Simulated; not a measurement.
# Do the potentials matter for GW? SiO2 (I-42d) at Γ

Wanted: the error that frozen cores and pseudisation leave in GW for SiO2 (I-42d).

Method: G0W0 on LDA, plane waves, several kinds of atomic data.

### 1. Set-up

The structure is tetragonal, space group I-42d (No. 122). The conventional cell has a = 4.748 Å, b = 4.748 Å, c = 7.488 Å, α = 90.00°, β = 90.00°, γ = 90.00°. Nearest to Si lie 4 O at 1.62 Å. Nearest to O lie 2 Si at 1.62 Å. Farther neighbours and most contacts between anions are not listed.

The cell and positions come from the Crystallography Open Database and are kept as given unless a step says otherwise.

### 2. PAW set soft_1 data

Now the one-shot GW correction: screening in the RPA, then the self-energy of the levels asked for. This step takes PAW set soft_1 files.

This step: G0W0 on LDA, plane waves, PAW; PAW set soft_1.

Contents of input.yaml:

```yaml
crystal:
  lattice:
    - [-2.37405, 2.37405, 3.744]
    - [2.37405, -2.37405, 3.744]
    - [2.37405, 2.37405, -3.744]
  atoms:
    - { symbol: Si, position: [0.0, 0.0, 0.0] }
    - { symbol: Si, position: [0.75, 0.25, 0.5] }
    - { symbol: O, position: [0.99838, 0.625, 0.87338] }
    - { symbol: O, position: [0.375, 0.24838, 0.37338] }
    - { symbol: O, position: [0.75162, 0.125, 0.12662] }
    - { symbol: O, position: [0.875, 0.00162, 0.62662] }
kpoints:
  mp_grid: { grid: [4, 4, 4] }
hamiltonian:
  xc: lda
  pseudopotentials: { kind: paw, paw: { folder: soft_1 }, xc_functional: pbe }
scf:
  occupations: { method: fixed }
gw:
  n_empty_bands: 352
  ecut_chi: 150.0
  qp_bands: [v6, c3]
  qp_kpoints: [[0, 0, 0]]
  screening: { model: contour_deformation }
```

The run is started by

```bash
$ dft run input.yaml --threads 3 --pin off --max-ram 92160MiB --backend cuda --events-out ev --progress --plain --runs-dir out --devices 1 --max-vram 13GiB
```

Numbers of over 12 decimals in the logs are rounded to 6 here.

Log:

```text
GPUs: using 1 of 1 available (devices: 1).
Engine: dft, x86_64-unknown-linux-gnu
Pseudopotentials: kind: paw
Pseudopotential: Si, paw, valence charge 4, recommended cutoff 420 eV (normal), soft_1/Si.paw
Pseudopotential: O, paw, valence charge 6, recommended cutoff 420 eV (normal), soft_1/O.paw
Functional definition: SPW92
  exchange = slater_x
  correlation = pw_c
device memory: the entry about to start is reckoned to put 0.7 GiB on a device that reports 37.6 GiB free (of which the cap on the GPU budget leaves the run 13.0 GiB)
GPU FFT provider: cuFFT
GPU libraries: cuBLAS 13.8.2, cuFFT 12.4.0, cuSOLVER 12.3.4
Crystal: 6 atoms, lattice volume = 84.406 Å³
Basis set: ecut = 420 eV, 1637 PW (Γ)
Bands: 22, of which v1, the nominal top of the filled ones, is band 16 counted from 1 (15 counted from 0)
Symmetry: 8 space group operations
Space group: I-42d (ITA 122), of the structure as read, at distance tolerance 4.4e-5 Å
k-points: 13 of 64 (time reversal used)
Non-local potential: Si, projectors of the file, l = 0: 2, l = 1: 2, l = 2: 1
Non-local potential: O, projectors of the file, l = 0: 2, l = 1: 2, l = 2: 1
PAW form: soft (Blöchl's): semilocal exchange-correlation on the pseudo side does not see the compensation charge
PAW frozen core: Si, regenerated for the run's functional, and the local potential with it (the file was generated under x = pbe(κ = 0.804, μ = 0.219515), c = pbe(β = 0.066725))
PAW frozen core: O, regenerated for the run's functional, and the local potential with it (the file was generated under x = pbe(κ = 0.804, μ = 0.219515), c = pbe(β = 0.066725))
PAW one-centre angular grid: Si, 110 points (default); XC on 64 Gauss nodes
PAW one-centre angular grid: O, 110 points (default); XC on 64 Gauss nodes
Initial density: superposition of atomic densities (chi_scale 0.1, normalization cell, long waves kept (reshape's long-wave potential 0.00 eV rms))
Initial wavefunctions: pseudopotential atomic-orbital guess
GPU buffer pool allocated for 46656 grid points (all kernels)
GPU transforms: local potential and band sums: pruned to the plane-wave sphere, on 36×36×36
Functional: x = slater, c = lda
SCF iter   1: F=—  HF=-3448.427922 eV  |F-HF|=—  |Δ(HF+E_count)|=         —  Δρ=1.17e-1  dr2=1.03e1  ethr=3.10e-3  ⟨swp⟩=4.9  Hψ=1438  notcnv=0  defer=46
preconditioner: auto → none  [insulator: Δε(μ)=7.286 eV  Ē_g=17.696 eV  n_scr=14 (ndim 8)  ℏωp=22.9 eV  f_vac=0.102  ε∞_Penn≈2.7]
SCF iter   2: F=—  HF=-3445.778812 eV  |F-HF|=—  |Δ(HF+E_count)|=    2.65e0  Δρ=6.33e-2  dr2=1.49e0  ethr=3.10e-3  ⟨swp⟩=3.8  Hψ=829  notcnv=0  defer=39
SCF iter   3: F=—  HF=-3445.360403 eV  |F-HF|=—  |Δ(HF+E_count)|=   4.18e-1  Δρ=1.87e-2  dr2=1.33e-1  ethr=3.10e-3  ⟨swp⟩=2.1  Hψ=584  notcnv=0  defer=34
SCF iter   4: F=—  HF=-3445.348326 eV  |F-HF|=—  |Δ(HF+E_count)|=   1.21e-2  Δρ=1.36e-3  dr2=6.41e-4  ethr=4.17e-4  ⟨swp⟩=2.5  Hψ=424  notcnv=0  defer=52
SCF iter   5: F=—  HF=-3445.348628 eV  |F-HF|=—  |Δ(HF+E_count)|=   3.03e-4  Δρ=2.32e-4  dr2=1.29e-5  ethr=2.00e-6  ⟨swp⟩=2.2  Hψ=483  notcnv=0  defer=52
SCF iter   6: F=—  HF=-3445.348639 eV  |F-HF|=—  |Δ(HF+E_count)|=   1.08e-5  Δρ=3.08e-5  dr2=5.40e-7  ethr=4.02e-8  ⟨swp⟩=2.7  Hψ=530  notcnv=0  defer=38
SCF iter   7: F=-3445.348639 eV  HF=-3445.348639 eV  |F-HF|=1.23e-9  |Δ(HF+E_count)|=   1.99e-8  Δρ=2.25e-6  dr2=2.59e-9  ethr=3.13e-10  ⟨swp⟩=11.5  Hψ=1470  notcnv=0
SCF 1 converged in 7 iterations: F = -3445.348639 eV  dr2 = 2.59e-9
[...]
device memory: the entry about to start is reckoned to put 0.8 GiB on a device that reports 37.1 GiB free (of which the cap on the GPU budget leaves the run 13.0 GiB)
NSCF: frozen V_eff on 13 k-points, pencils in batches of 32, up to order 88
[...]
device memory: the entry about to start is reckoned to put 5.4 GiB on a device that reports 36.3 GiB free (of which the cap on the GPU budget leaves the run 13.0 GiB)
NSCF: frozen V_eff on 13 k-points
G₀W₀ screening: q 1/13
[... further progress lines ...]
device memory: the entry about to start is reckoned to put 0.4 GiB on a device that reports 36.0 GiB free (of which the cap on the GPU budget leaves the run 13.0 GiB)
NSCF: frozen V_eff on 1 k-points
device memory: the entry about to start is reckoned to put 0.4 GiB on a device that reports 36.0 GiB free (of which the cap on the GPU budget leaves the run 13.0 GiB)
NSCF: frozen V_eff on 1 k-points
SCF converged after 7 iterations
Free energy (F): -3445.348639 eV
Harris-Foulkes:  -3445.348639 eV  (|F-HF|=1.23e-9)
Internal energy: -3445.348639 eV  (E = F + TS)
E sigma→0 (E₀):  -3445.348639 eV
Fermi energy:    0.804150 eV
--- Per-component energies (eV) ---
  E_band       = -181.124916
  E_kinetic    = 771.679104
  E_local      = -2183.365623  (includes V_loc(G=0)·N_el)
  E_nonlocal   = 263.896679
  E_hartree    = 807.171050
  E_xc         = -394.814693
  E_vxc        = -459.939560  (∫ρ·V_xc dr)
  E_paw        = -1581.774653  (= ΣΔE_a)
  E_vpaw       = -187.743168  (= ΣTr[D̂ρ^β])
  E_aug_tail   = 0.003432  (compensation charges beyond the density's cutoff)
  E_ewald      = -1128.700283
  E_core_change = 0.556347  (= ΣΔE_core)
  E_smearing   = -0.000000  (= −TS)
  E_closure    = 0.000000  (closes the sum)
  Σ components = -3445.348639   (vs F -3445.348639, Δ=0.00e0)
--- Band table (eV; the first three rows and the last of 13) ---
  k-point 0: bands = [... 12 lower, -0.5178, -0.2292, 0.8042, 0.8042, 6.6258, 9.2616, 11.9000, 11.9000, ... 2 higher]
  k-point 1: bands = [... 12 lower, -0.4708, 0.0545, 0.7064, 0.7072, 7.9333, 10.1317, 10.7480, 11.3260, ... 2 higher]
  k-point 2: bands = [... 12 lower, 0.0643, 0.0643, 0.5736, 0.5736, 10.0506, 10.0506, 10.7465, 10.7465, ... 2 higher]
  k-point 12: bands = [... 12 lower, -0.6973, -0.6973, 0.7013, 0.7013, 9.5984, 9.5984, 10.2797, 10.2797, ... 2 higher]
--- G₀W₀: contour deformation, 6 samples at zero and on the imaginary axis and 3 off it, 64 q-points, 352 empty bands' worth ---
  eigenvalues of the whole cell's RPA ε∞ on this k-mesh (on a slab, of 1 + 4πα/V) = 2.2436, 2.2436, 2.3021; static W/v taken at q = 0 is 0.441947
  bands read: the sum over 368 bands ends inside a degenerate multiplet in 2 slots, whose members it reads at an even weight; the widest, k=0: bands 368 to 369 (counted from 1) at 1/2 each
    ik  band        ε_KS         Σx   Σc(E_QP)       V_xc       Z   E_QP_lin       E_QP  E_QP is
     0    11     -0.5521   -25.8618     4.0305   -20.0329  0.8013    -2.3804    -2.3505  root
     0    12     -0.5521   -25.8618     4.0305   -20.0329  0.8013    -2.3804    -2.3505  root
     0    13     -0.5178   -25.9310     4.0536   -20.0762  0.8010    -2.3490    -2.3189  root
     0    14     -0.2292   -26.0761     4.2174   -19.9952  0.7972    -2.1265    -2.0926  root
     0    15      0.8042   -26.3250     4.0750   -20.5052  0.8013    -0.9674    -0.9405  root
     0    16      0.8042   -26.3250     4.0750   -20.5052  0.8013    -0.9674    -0.9405  root
     0    17      6.6258    -7.1530    -3.3333   -11.9672  0.8674     8.1182     8.1067  root
     0    18      9.2616    -5.5926    -3.8684   -11.2359  0.8624    11.0560    11.0365  root
     0    19     11.9000    -7.0024    -4.4901   -13.6016  0.8439    14.0453    14.0090  root
```

It took 17 s on 1 × NVIDIA H100 80GB HBM3 (shared by 6 runs) with 3 threads of AMD EPYC 7R13 (Zen 3), shared host; peak memory 1.3 GiB.

This step gave:

- bands summed: 368
- RPA ε∞ on this mesh (eigenvalues): 2.244, 2.244, 2.302
- plane waves in the screening matrix: 355
- q-points in the mesh: 64
- least direct G0W0 gap on the computed points: 9.047 eV

### 3. Hard PAW data

This step: G0W0 on LDA, plane waves, PAW.

Edit input.yaml of step 2 so:

```diff
@@ -16,3 +16,3 @@
   xc: lda
-  pseudopotentials: { kind: paw, paw: { folder: soft_1 }, xc_functional: pbe }
+  pseudopotentials: { kind: paw, source: dft }
 scf:
```

Log:

```text
GPUs: using 1 of 1 available (devices: 1).
[...]
GPU FFT provider: cuFFT
GPU libraries: cuBLAS 13.8.2, cuFFT 12.4.0, cuSOLVER 12.3.4
Crystal: 6 atoms, lattice volume = 84.406 Å³
Basis set: ecut = 930 eV, 5431 PW (Γ)
Bands: 22, of which v1, the nominal top of the filled ones, is band 16 counted from 1 (15 counted from 0)
Symmetry: 8 space group operations
[...]
k-points: 13 of 64 (time reversal used)
[...]
GPU buffer pool allocated for 216000 grid points (all kernels)
[...]
SCF iter   1: F=—  HF=-3448.477342 eV  |F-HF|=—  |Δ(HF+E_count)|=         —  Δρ=1.20e-1  dr2=1.06e1  ethr=3.10e-3  ⟨swp⟩=6.2  Hψ=1545  notcnv=0  defer=36
[...]
SCF iter   6: F=-3445.227274 eV  HF=-3445.227274 eV  |F-HF|=8.59e-9  |Δ(HF+E_count)|=   2.23e-8  Δρ=2.24e-5  dr2=8.27e-8  ethr=3.13e-10  ⟨swp⟩=13.1  Hψ=1932  notcnv=0
SCF 1 converged in 6 iterations: F = -3445.227274 eV  dr2 = 8.27e-8
[...]
NSCF: frozen V_eff on 13 k-points, pencils in batches of 32, up to order 88
[...]
NSCF: frozen V_eff on 13 k-points
G₀W₀ screening: q 1/13
[... further progress lines ...]
[...]
SCF converged after 6 iterations
Free energy (F): -3445.227274 eV
[...]
Internal energy: -3445.227274 eV  (E = F + TS)
E sigma→0 (E₀):  -3445.227274 eV
Fermi energy:    0.821697 eV
[...]
--- Band table (eV; the first three rows and the last of 13) ---
  k-point 0: bands = [... 12 lower, -0.5050, -0.2160, 0.8217, 0.8217, 6.6473, 9.2731, 11.9197, 11.9197, ... 2 higher]
  k-point 1: bands = [... 12 lower, -0.4563, 0.0688, 0.7233, 0.7243, 7.9549, 10.1440, 10.7576, 11.3451, ... 2 higher]
  k-point 2: bands = [... 12 lower, 0.0807, 0.0807, 0.5894, 0.5894, 10.0697, 10.0697, 10.7539, 10.7539, ... 2 higher]
  k-point 12: bands = [... 12 lower, -0.6820, -0.6820, 0.7183, 0.7183, 9.6193, 9.6193, 10.2925, 10.2925, ... 2 higher]
[...]
0    11     -0.5402   -25.8005     3.9914   -19.9877  0.8012    -2.3923    -2.3616  root
     0    12     -0.5402   -25.8005     3.9914   -19.9877  0.8012    -2.3923    -2.3616  root
     0    13     -0.5050   -25.8703     4.0153   -20.0287  0.8008    -2.3623    -2.3313  root
     0    14     -0.2160   -26.0754     4.1842   -19.9923  0.7972    -2.1501    -2.1149  root
     0    15      0.8217   -26.3279     4.0364   -20.5019  0.8013    -0.9961    -0.9678  root
     0    16      0.8217   -26.3279     4.0364   -20.5019  0.8013    -0.9961    -0.9678  root
     0    17      6.6473    -7.1429    -3.3322   -11.9548  0.8675     8.1384     8.1270  root
     0    18      9.2731    -5.4586    -3.8933   -11.1421  0.8623    11.0831    11.0632  root
     0    19     11.9197    -6.8286    -4.5200   -13.4705  0.8437    14.0784    14.0415  root
```

It took 23 s on 1 × NVIDIA H100 80GB HBM3 (shared by 6 runs) with 3 threads; peak memory 1.7 GiB.

This step gave:

```
bands summed                                 : 368
RPA ε∞ on this mesh (eigenvalues)            : 2.241, 2.241, 2.299
plane waves in the screening matrix          : 355
q-points in the mesh                         : 64
least direct G0W0 gap on the computed points : 9.095 eV
```

### 4. Norm-conserving data

This step: G0W0 on LDA, plane waves, norm-conserving pseudopotentials.

Edit input.yaml of step 3 so:

```diff
@@ -16,3 +16,3 @@
   xc: lda
-  pseudopotentials: { kind: paw, source: dft }
+  pseudopotentials: { kind: nc }
 scf:
```

Log:

```text
GPUs: using 1 of 1 available (devices: 1).
[...]
GPU FFT provider: cuFFT
GPU libraries: cuBLAS 13.8.2, cuFFT 12.4.0, cuSOLVER 12.3.4
Crystal: 6 atoms, lattice volume = 84.406 Å³
Basis set: ecut = 1142.878222 eV, 7409 PW (Γ)
Bands: 22, of which v1, the nominal top of the filled ones, is band 16 counted from 1 (15 counted from 0)
Symmetry: 8 space group operations
[...]
k-points: 13 of 64 (time reversal used)
[...]
0    14     -0.2100   -26.1389     4.2019   -20.0426  0.7974    -2.1392    -2.1044  root
     0    15      0.8145   -26.4012     4.0582   -20.5558  0.8014    -1.0007    -0.9726  root
     0    16      0.8145   -26.4012     4.0582   -20.5558  0.8014    -1.0007    -0.9726  root
     0    17      6.6751    -7.2079    -3.3293   -12.0297  0.8676     8.1793     8.1676  root
     0    18      9.2795    -5.5909    -3.8720   -11.2465  0.8629    11.0828    11.0632  root
     0    19     11.9129    -6.9834    -4.4795   -13.5707  0.8445    14.0567    14.0206  root
[key lines of the parts left out:]
SCF converged after 7 iterations
Free energy (F): -2037.315708 eV
Fermi energy:    0.814543 eV
```

The job ended after 27 s (1 × NVIDIA H100 80GB HBM3 (shared by 6 runs) with 3 threads; peak memory 1.8 GiB).

This step gave:

```
bands summed                                 : 368
RPA ε∞ on this mesh (eigenvalues)            : 2.234, 2.234, 2.291
plane waves in the screening matrix          : 355
least direct G0W0 gap on the computed points : 9.140 eV
```

### 5. All-electron data

This step: G0W0 on LDA, plane waves, all-electron datasets made for the crystal.

Edit input.yaml of step 4 so:

```diff
@@ -16,3 +16,3 @@
   xc: lda
-  pseudopotentials: { kind: nc }
+  pseudopotentials: { kind: all_electron }
 scf:
```

Log:

```text
GPUs: using 1 of 1 available (devices: 1).
[...]
GPU FFT provider: cuFFT
GPU libraries: cuBLAS 13.8.2, cuFFT 12.4.0, cuSOLVER 12.3.4
Crystal: 6 atoms, lattice volume = 84.406 Å³
Basis set: ecut = 2640 eV, 25915 PW (Γ)
Bands: 36, of which v1, the nominal top of the filled ones, is band 30 counted from 1 (29 counted from 0)
Symmetry: 8 space group operations
[...]
k-points: 13 of 64 (time reversal used)
[...]
0    28      0.5964   -26.0874     4.1826   -20.0067  0.7981    -1.3367    -1.3017  root
     0    29      1.6338   -26.3340     4.0441   -20.5102  0.8021    -0.1736    -0.1458  root
     0    30      1.6338   -26.3340     4.0441   -20.5102  0.8021    -0.1736    -0.1458  root
     0    31      7.4607    -7.1545    -3.3669   -11.9663  0.8683     8.9164     8.9055  root
     0    32     10.0828    -5.5702    -3.9313   -11.2155  0.8634    11.8147    11.7968  root
     0    33     12.7304    -6.9573    -4.5552   -13.5463  0.8450    14.7974    14.7641  root
[key lines of the parts left out:]
SCF converged after 8 iterations
Free energy (F): -23882.367759 eV
Fermi energy:    1.633767 eV
```

Wall time 61 s (1 × NVIDIA H100 80GB HBM3 (shared by 6 runs) with 3 threads); peak memory 4.1 GiB.

This step gave:

```yaml
bands_summed: 382
rpa_eps_infinity_on_this_mesh_eigenvalues: 2.253, 2.253, 2.314
plane_waves_in_the_screening_matrix: 355
least_direct_g0w0_gap_on_the_computed_points: 9.051 eV
```

### 6. The levels at Γ

LDA levels at Γ, in eV from the top filled level at Γ, which need not be the valence top:

| band | PAW set soft_1 | hard PAW | norm-conserving | all-electron |
| --- | --- | --- | --- | --- |
| v6 | -1.356 | -1.362 | -1.379 | -1.363 |
| v5 | -1.356 | -1.362 | -1.379 | -1.363 |
| v4 | -1.322 | -1.327 | -1.344 | -1.328 |
| v3 | -1.033 | -1.038 | -1.024 | -1.037 |
| v2 | 0.000 | 0.000 | 0.000 | 0.000 |
| v1 | 0.000 | 0.000 | 0.000 | 0.000 |
| c1 | 5.822 | 5.826 | 5.861 | 5.827 |
| c2 | 8.457 | 8.451 | 8.465 | 8.449 |
| c3 | 11.096 | 11.098 | 11.098 | 11.097 |

G0W0 levels at Γ, in eV from the top filled level at Γ, which need not be the valence top:

| band | PAW set soft_1 | hard PAW | norm-conserving | all-electron |
| --- | --- | --- | --- | --- |
| v6 | -1.410 | -1.394 | -1.427 | -1.419 |
| v5 | -1.410 | -1.394 | -1.427 | -1.419 |
| v4 | -1.378 | -1.364 | -1.397 | -1.387 |
| v3 | -1.152 | -1.147 | -1.132 | -1.156 |
| v2 | 0.000 | 0.000 | 0.000 | 0.000 |
| v1 | 0.000 | 0.000 | 0.000 | 0.000 |
| c1 | 9.047 | 9.095 | 9.140 | 9.051 |
| c2 | 11.977 | 12.031 | 12.036 | 11.943 |
| c3 | 14.950 | 15.009 | 14.993 | 14.910 |

Times are wall times on 1 × NVIDIA H100 80GB HBM3 (shared by 6 runs) with 3 threads of AMD EPYC 7R13 (Zen 3), shared host, good to a factor of about two.

| data | cutoff (eV) | plane waves | electrons | time | host memory (GiB) |
| --- | --- | --- | --- | --- | --- |
| PAW set soft_1 | 420 | 1637 | 32.0 | 17 s | 1.3 |
| hard PAW | 930 | 5431 | 32.0 | 23 s | 1.7 |
| norm-conserving | 1143 | 7409 | 32.0 | 27 s | 1.8 |
| all-electron | 2640 | 25915 | 60.0 | 61 s | 4.1 |

### 7. Results

```yaml
paw_set_soft_1: direct gap at Γ 9.05 eV (start 5.82 eV)
hard_paw: direct gap at Γ 9.09 eV (start 5.83 eV)
norm_conserving: direct gap at Γ 9.14 eV (start 5.86 eV)
all_electron: direct gap at Γ 9.05 eV (start 5.83 eV)
settings: 4×4×4 mesh, 352 empty bands, screening to 150 eV
```

**Reading.** Against the all-electron run, the direct G0W0 gap at Γ differs by −0.004 eV (PAW set soft_1), +0.04 eV (hard PAW) and +0.09 eV (norm-conserving), and the starting gap by −0.01, −0.001 and +0.03 eV. The largest difference in any level is +0.10 eV, for c3 on hard PAW data. All runs share mesh, empty bands and screening cutoff, which are modest; harder data converge more slowly in bands, so part of the differences is basis error.

[Paths, hosts, dates, memory and timing lines, banners, echoed tables and standing remarks are left out of the program output.]

[Logs are printed without paths, hosts, clocks, repeated set-up lines and the standing remarks that a program may print on its own settings, such as how far it seeks lower states.]

[Runs of the session that timed out or met a known fault of the program may be left out.]

[Cells called generated may have been cut or substituted from an entry of the Crystallography Open Database or the Materials Project.]

[Hosts, paths, dates, database ids (printed as entryN), source tags and the programs' standing remarks are cut or masked in the printed files.]
